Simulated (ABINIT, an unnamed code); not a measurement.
## AlAs (F-43m): third-order response

Wanted: vibrational spectra of AlAs (F-43m) from linear and non-linear response.

Main program and level: ABINIT 10.8.3; DFT LDA, scalar-relativistic, plane waves, PseudoDojo norm-conserving pseudopotentials.

**1. Starting point**

The structure is cubic, space group F-43m (No. 216). Conventional cell: a = 5.624 Å, b = 5.624 Å, c = 5.624 Å, α = 90.00°, β = 90.00°, γ = 90.00°. Al has 4 As at 2.44 Å nearest. As has 4 Al at 2.44 Å nearest. Farther neighbours are not listed.

**2. Relaxation**

The harmonic expansion starts where the forces on the atoms vanish, and stress shifts the frequencies, so cell and atoms are relaxed with tight thresholds.

The starting cell comes from a relaxation made beforehand in the unnamed code (LDA, PseudoDojo NC).

File relax.abi:

```
# relaxation
ionmov 2
optcell 2
ecutsm 0.5
dilatmx 1.08
ntime 40
tolmxf 1.0d-05
tolvrs 1.0d-14
prtwf 0
prtden 0
chksymtnons 0

# basis, mesh and filling
ecut 34.0
ngkpt 8 8 8
nshiftk 1
shiftk 0.0 0.0 0.0
istwfk *1
occopt 1
nband 9
nstep 100
diemac 9.0
prtebands 0
prtgsr 0
useylm 1

# cell and atoms
acell 7.514903041 7.514903041 7.514903041
rprim 
    0.0 0.7071067812 0.7071067812
    0.7071067812 0.0 0.7071067812
    0.7071067812 0.7071067812 0.0
ntypat 2
znucl 13 33
natom 2
typat 1 2
xred 
    0.0 0.0 0.0
    0.25 0.25 0.25
pp_dirpath "./pseudo"
pseudos "Al.upf, As.upf"
```

On the command line:

```console
$ OMP_NUM_THREADS=1 mpirun -n 8 abinit relax.abi > relax.log
```

Numbers of over 12 decimals in the logs are rounded to 6 here.

relax.abo, the main output file:

```text
[banners, grids, parts of the stress and lines that vanish by symmetry left out]
- input  file    -> relax.abi
- output file    -> relax.abo
- root for input  files -> relaxi
[...]
Symmetries : space group F-4 3 m (#216); Bravais cF (face-center cubic)
[...]
mpw =        3600          nfft =       91125          nkpt =          29
[...]
== DATASET  1 ==================================================================
[...]
cutoff_energies: {ecut:  34.0, pawecutdg:  -1.0, }
[...]
ETOT  1  -103.77235064486    -1.038E+02 1.397E+00 2.558E+03
 ETOT  2  -107.65177615713    -3.879E+00 9.003E-02 5.748E+03
 ETOT  3  -108.22317273782    -5.714E-01 1.811E-01 1.153E+03
 ETOT  4  -108.34299616860    -1.198E-01 1.069E-03 1.744E+02
 ETOT  5  -108.36180335033    -1.881E-02 2.134E-04 1.435E+01
[...]
At SCF step   14       vres2   =  3.94E-15 < tolvrs=  1.00E-14 =>converged.
[...]
sigma(1 1)= -1.99397524E-06  sigma(3 2)=  0.00000000E+00
  sigma(2 2)= -1.99397524E-06  sigma(3 1)=  0.00000000E+00
  sigma(3 3)= -1.99397524E-06  sigma(2 1)=  0.00000000E+00
[...]
convergence: {deltae:  2.316E-12, res2:  3.938E-15, residm:  7.291E-18, diffor: null, }
etotal    :  -1.08363498E+02
[...]
ETOT  1  -108.36349719956    -1.084E+02 1.149E-09 1.444E-02
[...]
At SCF step    9       vres2   =  2.82E-16 < tolvrs=  1.00E-14 =>converged.
[...]
sigma(1 1)= -1.67314575E-06  sigma(3 2)=  0.00000000E+00
  sigma(2 2)= -1.67314575E-06  sigma(3 1)=  0.00000000E+00
  sigma(3 3)= -1.67314575E-06  sigma(2 1)=  0.00000000E+00
[...]
convergence: {deltae: -4.164E-12, res2:  2.817E-16, residm:  1.647E-20, diffor: null, }
etotal    :  -1.08363499E+02
[...]
ETOT  1  -108.36346078973    -1.084E+02 3.694E-09 3.939E-01
[...]
At SCF step    9       vres2   =  7.01E-15 < tolvrs=  1.00E-14 =>converged.
[...]
sigma(1 1)= -1.49384941E-07  sigma(3 2)=  0.00000000E+00
  sigma(2 2)= -1.49384941E-07  sigma(3 1)=  0.00000000E+00
  sigma(3 3)= -1.49384941E-07  sigma(2 1)=  0.00000000E+00
[...]
convergence: {deltae:  2.260E-12, res2:  7.014E-15, residm:  3.778E-19, diffor: null, }
etotal    :  -1.08363499E+02
[...]
ETOT  1  -108.36349845683    -1.084E+02 8.484E-10 3.791E-03
[...]
At SCF step    8       vres2   =  3.44E-15 < tolvrs=  1.00E-14 =>converged.
[...]
sigma(1 1)= -1.62180219E-07  sigma(3 2)=  0.00000000E+00
  sigma(2 2)= -1.62180219E-07  sigma(3 1)=  0.00000000E+00
  sigma(3 3)= -1.62180219E-07  sigma(2 1)=  0.00000000E+00
[...]
convergence: {deltae:  5.684E-14, res2:  3.437E-15, residm:  1.477E-19, diffor: null, }
etotal    :  -1.08363499E+02
[...]
ETOT  1  -108.36343991466    -1.084E+02 3.223E-05 6.070E-01
[...]
At SCF step   10       vres2   =  1.08E-16 < tolvrs=  1.00E-14 =>converged.
[...]
sigma(1 1)= -1.90370080E-06  sigma(3 2)=  0.00000000E+00
  sigma(2 2)= -1.90370080E-06  sigma(3 1)=  0.00000000E+00
  sigma(3 3)= -1.90370080E-06  sigma(2 1)=  0.00000000E+00
[...]
convergence: {deltae:  3.141E-12, res2:  1.079E-16, residm:  1.573E-20, diffor: null, }
etotal    :  -1.08363499E+02
[...]
ETOT  1  -108.36342862934    -1.084E+02 4.384E-09 7.270E-01
[...]
At SCF step   10       vres2   =  1.39E-16 < tolvrs=  1.00E-14 =>converged.
[...]
sigma(1 1)= -1.19135102E-07  sigma(3 2)=  0.00000000E+00
  sigma(2 2)= -1.19135102E-07  sigma(3 1)=  0.00000000E+00
  sigma(3 3)= -1.19135102E-07  sigma(2 1)=  0.00000000E+00
[...]
convergence: {deltae: -8.384E-13, res2:  1.386E-16, residm:  1.539E-20, diffor: null, }
etotal    :  -1.08363499E+02
[...]
ETOT  1  -108.36349851651    -1.084E+02 2.898E-10 3.246E-03
[...]
ETOT  7  -108.36349883005     7.063E-12 3.251E-18 5.803E-13
 ETOT  8  -108.36349883005     3.297E-12 1.263E-19 2.914E-15
 At SCF step    8       vres2   =  2.91E-15 < tolvrs=  1.00E-14 =>converged.
[...]
sigma(1 1)= -4.21826023E-08  sigma(3 2)=  0.00000000E+00
  sigma(2 2)= -4.21826023E-08  sigma(3 1)=  0.00000000E+00
  sigma(3 3)= -4.21826023E-08  sigma(2 1)=  0.00000000E+00
[...]
convergence: {deltae:  3.297E-12, res2:  2.914E-15, residm:  1.263E-19, diffor: null, }
etotal    :  -1.08363499E+02
[...]
At Broyd/MD step   7, gradients are converged :
[...]
sigma(1 1)= -4.21826023E-08  sigma(3 2)=  0.00000000E+00
  sigma(2 2)= -4.21826023E-08  sigma(3 1)=  0.00000000E+00
  sigma(3 3)= -4.21826023E-08  sigma(2 1)=  0.00000000E+00
[...]
- sigma(1 1)= -1.24105501E-03  sigma(3 2)=  0.00000000E+00
- sigma(2 2)= -1.24105501E-03  sigma(3 1)=  0.00000000E+00
- sigma(3 3)= -1.24105501E-03  sigma(2 1)=  0.00000000E+00
[...]
fcart     -0.0000000000E+00 -0.0000000000E+00 -0.0000000000E+00
           strten     -4.2182602255E-08 -4.2182602255E-08 -4.2182602256E-08
================================================================================

[key lines of the parts left out:]
pressure_GPa:   1.2411E-03
Total energy (etotal) [Ha]= -1.08363498830047E+02
```

Elapsed: 32 s, on 8 MPI ranks of Arm Neoverse V2, shared host.

Little changed from the start: no atom moved by 0.005 Å and no cell edge by 0.1 %.

Read from the output:

* volume per atom: 22.27 Å³
* pressure: 0.001241 GPa

**3. Ground state**

First-order wavefunctions inherit every error of the ground state, hence the very tight tolvrs.

File gs.abi:

```
# ground state
tolvrs 1.0d-16
prtden 1
prtwf 1

# basis, mesh and filling
ecut 34.0
ngkpt 8 8 8
nshiftk 1
shiftk 0.0 0.0 0.0
istwfk *1
occopt 1
nband 9
nstep 100
diemac 9.0
prtebands 0
prtgsr 0
useylm 1

# cell and atoms
acell 7.518414933 7.518414933 7.518414933
rprim 
    0.0 0.7071067812 0.7071067812
    0.7071067812 0.0 0.7071067812
    0.7071067812 0.7071067812 0.0
ntypat 2
znucl 13 33
natom 2
typat 1 2
xred 
    0.0 0.0 0.0
    0.25 0.25 0.25
pp_dirpath "./pseudo"
pseudos "Al.upf, As.upf"
```

On the command line:

```console
$ OMP_NUM_THREADS=1 mpirun -n 8 abinit gs.abi > gs.log
```

gs.abo, the main output file:

```text
[banners, grids, parts of the stress and lines that vanish by symmetry left out]
- input  file    -> gs.abi
- output file    -> gs.abo
- root for input  files -> gsi
[...]
Symmetries : space group F-4 3 m (#216); Bravais cF (face-center cubic)
[...]
mpw =        2874          nfft =       64000          nkpt =          29
[...]
== DATASET  1 ==================================================================
[...]
cutoff_energies: {ecut:  34.0, pawecutdg:  -1.0, }
[...]
ETOT  1  -103.75065659082    -1.038E+02 1.483E+00 1.823E+03
 ETOT  2  -107.63533396537    -3.885E+00 1.501E-01 4.176E+03
 ETOT  3  -108.22428112841    -5.889E-01 5.407E-03 8.289E+02
 ETOT  4  -108.34241404349    -1.181E-01 3.051E-04 1.336E+02
 ETOT  5  -108.36346092305    -2.105E-02 2.152E-04 6.991E+00
[...]
ETOT 14  -108.36466500226    -4.476E-12 3.761E-18 7.783E-16
 ETOT 15  -108.36466500225     6.310E-12 5.693E-19 7.359E-18
 At SCF step   15       vres2   =  7.36E-18 < tolvrs=  1.00E-16 =>converged.
[...]
sigma(1 1)=  3.58327821E-04  sigma(3 2)=  0.00000000E+00
  sigma(2 2)=  3.58327821E-04  sigma(3 1)=  0.00000000E+00
  sigma(3 3)=  3.58327821E-04  sigma(2 1)=  0.00000000E+00
[...]
convergence: {deltae:  6.310E-12, res2:  7.359E-18, residm:  5.693E-19, diffor: null, }
etotal    :  -1.08364665E+02
[...]
sigma(1 1)=  3.58327821E-04  sigma(3 2)=  0.00000000E+00
  sigma(2 2)=  3.58327821E-04  sigma(3 1)=  0.00000000E+00
  sigma(3 3)=  3.58327821E-04  sigma(2 1)=  0.00000000E+00
[...]
- sigma(1 1)=  1.05423685E+01  sigma(3 2)=  0.00000000E+00
- sigma(2 2)=  1.05423685E+01  sigma(3 1)=  0.00000000E+00
- sigma(3 3)=  1.05423685E+01  sigma(2 1)=  0.00000000E+00
[...]
fcart      2.9676941241E-31 -9.8923137471E-32 -9.8923137471E-32
           strten      3.5832782086E-04  3.5832782086E-04  3.5832782086E-04
================================================================================

[key lines of the parts left out:]
pressure_GPa:  -1.0542E+01
```

Elapsed: 6.3 s, on 8 MPI ranks.

Read from the output:

```
pressure : -10.54 GPa
```

The cell stands at -11 GPa: the relaxation ran with a smoothed cutoff, and the difference is a stress of the finite basis. A stress of this size shows a cutoff too low for these files.

**4. Empty bands**

Empty bands on the ground state's density check that the gap assumed so far is there in this cell.

File gap.abi:

```
# empty bands on the ground state's density
iscf -2
getden_filepath "gso_DEN"
tolwfr 1.0d-12
nbdbuf 2
prtwf 0

# basis, mesh and filling
ecut 34.0
ngkpt 8 8 8
nshiftk 1
shiftk 0.0 0.0 0.0
istwfk *1
occopt 1
nband 13
nstep 100
diemac 9.0
prtebands 0
prtgsr 0
useylm 1

# cell and atoms
acell 7.518414933 7.518414933 7.518414933
rprim 
    0.0 0.7071067812 0.7071067812
    0.7071067812 0.0 0.7071067812
    0.7071067812 0.7071067812 0.0
ntypat 2
znucl 13 33
natom 2
typat 1 2
xred 
    0.0 0.0 0.0
    0.25 0.25 0.25
pp_dirpath "./pseudo"
pseudos "Al.upf, As.upf"
```

On the command line:

```console
$ OMP_NUM_THREADS=1 mpirun -n 8 abinit gap.abi > gap.log
```

gap.abo, the main output file:

```text
[banners, grids, parts of the stress and lines that vanish by symmetry left out]
- input  file    -> gap.abi
- output file    -> gap.abo
- root for input  files -> gapi
[...]
Symmetries : space group F-4 3 m (#216); Bravais cF (face-center cubic)
[...]
mpw =        2874          nfft =       64000          nkpt =          29
[...]
== DATASET  1 ==================================================================
[...]
cutoff_energies: {ecut:  34.0, pawecutdg:  -1.0, }
[...]
-outvars: echo values of variables after computation
            acell      7.5184149330E+00  7.5184149330E+00  7.5184149330E+00 Bohr
================================================================================
```

It took 4.3 s on 8 MPI ranks.

Numbers from this step:

```
gap on the k-mesh : 1.326 eV
```

In this cell the gap on the mesh is 1.3 eV, indirect (smallest direct 2.0 eV), so fixed occupations hold.

**5. Zone-centre response**

The derivative of the wavefunctions by k comes first, since the response to a field is built on it; then the field and the displacements that symmetry doesn't supply are solved at q = 0. By the 2n+1 theorem the first-order wavefunctions also give third derivatives: Raman tensors and the non-linear susceptibility.

It reads the wavefunctions written in step 3.

File dfpt_gamma.abi:

```
ndtset 3

# common to the responses
getwfk_filepath "gso_WFK"
kptopt 2
nqpt 1
qpt 0.0 0.0 0.0
asr 0
chneut 0

# d/dk
rfelfd1 2
rfdir1 1 1 1
iscf1 -3
tolwfr1 1.0d-20

# displacements, field
rfphon2 1
rfatpol2 1 2
rfdir2 1 1 1
rfelfd2 3
getddk2 1
tolvrs2 1.0d-10
prepanl2 1
prtden2 1

# third order
optdriver3 5
getden_filepath3 "gso_DEN"
get1den3 2
get1wf3 2
getddk3 1
d3e_pert1_elfd3 1
d3e_pert1_phon3 1
d3e_pert1_atpol3 1 2
d3e_pert1_dir3 1 1 1
d3e_pert2_elfd3 1
d3e_pert2_dir3 1 1 1
d3e_pert3_elfd3 1
d3e_pert3_dir3 1 1 1
usepead3 1
tolvrs3 1.0d-10

# basis, mesh and filling
ecut 34.0
ngkpt 8 8 8
nshiftk 1
shiftk 0.0 0.0 0.0
istwfk *1
occopt 1
nband 9
nstep 100
diemac 9.0
prtebands 0
prtgsr 0
useylm 1

# cell and atoms
acell 7.518414933 7.518414933 7.518414933
rprim 
    0.0 0.7071067812 0.7071067812
    0.7071067812 0.0 0.7071067812
    0.7071067812 0.7071067812 0.0
ntypat 2
znucl 13 33
natom 2
typat 1 2
xred 
    0.0 0.0 0.0
    0.25 0.25 0.25
pp_dirpath "./pseudo"
pseudos "Al.upf, As.upf"
```

On the command line:

```console
$ OMP_NUM_THREADS=1 mpirun -n 8 abinit dfpt_gamma.abi > dfpt_gamma.log
```

dfpt_gamma.abo, the main output file:

```text
[banners, grids, parts of the stress and lines that vanish by symmetry left out]
- input  file    -> dfpt_gamma.abi
- output file    -> dfpt_gamma.abo
- root for input  files -> dfpt_gammai
[...]
DATASET    1 : space group F-4 3 m (#216); Bravais cF (face-center cubic)
[...]
nfft =       64000          nkpt =         260
[...]
DATASET    2 : space group F-4 3 m (#216); Bravais cF (face-center cubic)
[...]
nfft =       64000          nkpt =         260
[...]
DATASET    3 : space group F-4 3 m (#216); Bravais cF (face-center cubic)
[...]
mpw =        2874          nfft =       64000          nkpt =         260
[...]
== DATASET  1 ==================================================================
[...]
cutoff_energies: {ecut:  34.0, pawecutdg:  -1.0, }
[...]
- 33.00000  15.00000  180309                  znucl, zion, pspdat
[...]
Perturbation : derivative vs k along direction   1
[...]
-ETOT  1  -43.041474600604     -4.304E+01 4.621E-01 0.000E+00
 ETOT  2  -43.089662864999     -4.819E-02 2.182E-02 0.000E+00
 ETOT  3  -43.089974654731     -3.118E-04 1.492E-03 0.000E+00
 ETOT  4  -43.089981501277     -6.847E-06 5.397E-05 0.000E+00
 ETOT  5  -43.089981760462     -2.592E-07 3.742E-06 0.000E+00
[...]
At SCF step   17   max residual=  9.99E-21 < tolwfr=  1.00E-20 =>converged.
[...]
Perturbation : derivative vs k along direction   2
[...]
-ETOT  1  -43.041707837993     -4.304E+01 4.911E-01 0.000E+00
[...]
At SCF step   17   max residual=  9.99E-21 < tolwfr=  1.00E-20 =>converged.
[...]
Perturbation : derivative vs k along direction   3
[...]
-ETOT  1  -43.041474546017     -4.304E+01 4.621E-01 0.000E+00
[...]
At SCF step   17   max residual=  9.99E-21 < tolwfr=  1.00E-20 =>converged.
[...]
1        1       1.8576063894   -0.0000000000
     1        2       0.9288031947    0.0000000000
     1        3       0.9288031947   -0.0000000000
     2        1       0.9288031947    0.0000000000
     2        2       1.8576063894   -0.0000000000
     2        3       0.9288031947   -0.0000000000
     3        1       0.9288031947   -0.0000000000
     3        2       0.9288031947   -0.0000000000
     3        3       1.8576063894   -0.0000000000
[...]
== DATASET  2 ==================================================================
[...]
cutoff_energies: {ecut:  34.0, pawecutdg:  -1.0, }
[...]
Perturbation : displacement of atom   1   along direction   1
[...]
-ETOT  1   5.503345     -3.167E+01 2.715E-01 1.017E+02
[...]
At SCF step   10       vres2   =  2.19E-12 < tolvrs=  1.00E-10 =>converged.
[...]
Perturbation : displacement of atom   2   along direction   1
[...]
-ETOT  1   17.148831935101     -5.331E+04 4.346E+01 6.632E+02
[...]
At SCF step   11       vres2   =  2.66E-12 < tolvrs=  1.00E-10 =>converged.
[...]
Perturbation : homogeneous electric field along direction   1
[...]
-ETOT  1  -212.24083971890     -2.122E+02 4.190E+01 4.433E+04
[...]
At SCF step   11       vres2   =  8.43E-11 < tolvrs=  1.00E-10 =>converged.
[...]
Perturbation : homogeneous electric field along direction   2
[...]
-ETOT  1  -212.26185714620     -2.123E+02 4.591E+01 4.431E+04
[...]
At SCF step   11       vres2   =  2.07E-11 < tolvrs=  1.00E-10 =>converged.
[...]
Perturbation : homogeneous electric field along direction   3
[...]
-ETOT  1  -212.24081776025     -2.122E+02 4.190E+01 4.433E+04
[...]
ETOT 10  -224.20253178028     -2.157E-11 2.509E-10 4.538E-10
 ETOT 11  -224.20253178029     -3.524E-12 1.052E-11 5.303E-11
 At SCF step   11       vres2   =  5.30E-11 < tolvrs=  1.00E-10 =>converged.
[...]
Dielectric tensor, in cartesian coordinates,
[...]
1    4   1    4         9.9492798411        -0.0000000000
   1    4   2    4         0.0000000000        -0.0000000000
   1    4   3    4        -0.0000000000        -0.0000000000
   2    4   1    4        -0.0000000000        -0.0000000000
   2    4   2    4         9.9492798411        -0.0000000000
   2    4   3    4        -0.0000000000        -0.0000000000
   3    4   1    4         0.0000000000        -0.0000000000
   3    4   2    4         0.0000000000        -0.0000000000
   3    4   3    4         9.9492798411        -0.0000000000
  Effective charges, in cartesian coordinates,
[...]
1    1   1    4         2.1165308478         0.0000000000
   2    1   1    4         0.0000000000         0.0000000000
   3    1   1    4        -0.0000000000         0.0000000000
   1    2   1    4        -2.1978465936         0.0000000000
   2    2   1    4        -0.0000000000         0.0000000000
[...]
Effective charges, in cartesian coordinates,
[...]
2    4   1    2         0.0000000000         0.0000000000
   3    4   1    2         0.0000000000         0.0000000000
   1    4   2    2         0.0000000000         0.0000000000
   2    4   2    2        -2.1978462800         0.0000000000
   3    4   2    2         0.0000000000         0.0000000000
   1    4   3    2         0.0000000000         0.0000000000
   2    4   3    2         0.0000000000         0.0000000000
   3    4   3    2        -2.1978462800         0.0000000000
  Phonon wavevector (reduced coordinates) :  0.00000  0.00000  0.00000
 Phonon energies in Hartree :
[...]
Phonon frequencies in cm-1    :
-  1.436394E+00  1.436394E+00  1.436394E+00  3.584089E+02  3.584089E+02
-  3.584089E+02
  Phonon at Gamma, with non-analyticity in the
[...]
Phonon energies in Hartree :
[...]
Phonon frequencies in cm-1    :
-  1.436394E+00  1.436394E+00  2.839983E+00  3.584089E+02  3.584089E+02
-  3.924931E+02
  Phonon at Gamma, with non-analyticity in the
[...]
Phonon energies in Hartree :
[...]
Phonon frequencies in cm-1    :
-  1.436394E+00  1.436394E+00  2.839983E+00  3.584089E+02  3.584089E+02
-  3.924931E+02
  Phonon at Gamma, with non-analyticity in the
[...]
Phonon energies in Hartree :
[...]
Phonon frequencies in cm-1    :
-  1.436394E+00  1.436394E+00  2.839983E+00  3.584089E+02  3.584089E+02
-  3.924931E+02
[...]
== DATASET  3 ==================================================================
[...]
cutoff_energies: {ecut:  34.0, pawecutdg:  -1.0, }
[...]
j1 : displacement of atom   1 along direction   1
[...]
j1 : displacement of atom   2 along direction   1
[...]
j2 : displacement of atom   1 along direction   1
[...]
j2 : displacement of atom   2 along direction   1
[...]
j2 : displacement of atom   1 along direction   1
[...]
j2 : displacement of atom   2 along direction   1
[...]
1          1       -0.000000001        0.000000000        0.000000000
[...]
1          2        0.000000001       -0.000000001       -0.113615571
[...]
1          3       -0.000000001       -0.113615571       -0.000000001
[...]
2          1        0.000000001       -0.000000000       -0.000000000
[...]
2          2       -0.000000001        0.000000001        0.109671099
[...]
2          3        0.000000001        0.109671099        0.000000001
[...]
strten2     0.0000000000E+00  0.0000000000E+00  0.0000000000E+00
           strten3     0.0000000000E+00  0.0000000000E+00  0.0000000000E+00
================================================================================
```

Elapsed: 3.9 min, on 8 MPI ranks.

Read from the output:

```
miss of the charge sum rule                                       : 0.08132 e
largest acoustic frequency at the zone centre before the sum rule : 1.44 cm⁻¹
highest optical zone-centre mode (no LO-TO term)                  : 358.4 cm⁻¹
lowest optical zone-centre mode                                   : 358.4 cm⁻¹
mean high-frequency dielectric constant                           : 9.949
largest Born charge in size (third of the trace)                  : 2.198 e
```

Born charge (rows field, columns displacement), before the sum rule (e), principal values of the symmetric part by kind of site:

```
atom  atoms with these values    low  middle   high   mean
 Al1                        1   2.12    2.12   2.12   2.12
 As2                        1  -2.20   -2.20  -2.20  -2.20
```

In full for As2:

```
-2.20  0.00  0.00
 0.00 -2.20  0.00
 0.00  0.00 -2.20
```

High-frequency dielectric tensor:

```
9.95 0.00 0.00
0.00 9.95 0.00
0.00 0.00 9.95
```

The acoustic modes at Γ come out as far as 1.4 cm⁻¹ from zero, where they should vanish, a small numerical error; the Born charges miss their sum rule by 0.081 e, too much: mesh or cutoff is short for the field response.

(Part 1 of 3 ends here.)

[Host names and launcher messages were left out of these logs when they were recorded.]

[Logs are printed without paths, hosts, clocks, repeated set-up lines and the standing remarks that a program may print on its own settings, such as how far it seeks lower states.]

[Hosts, paths, dates, database ids (printed as entryN), source tags and the programs' standing remarks are cut or masked in the printed files.]
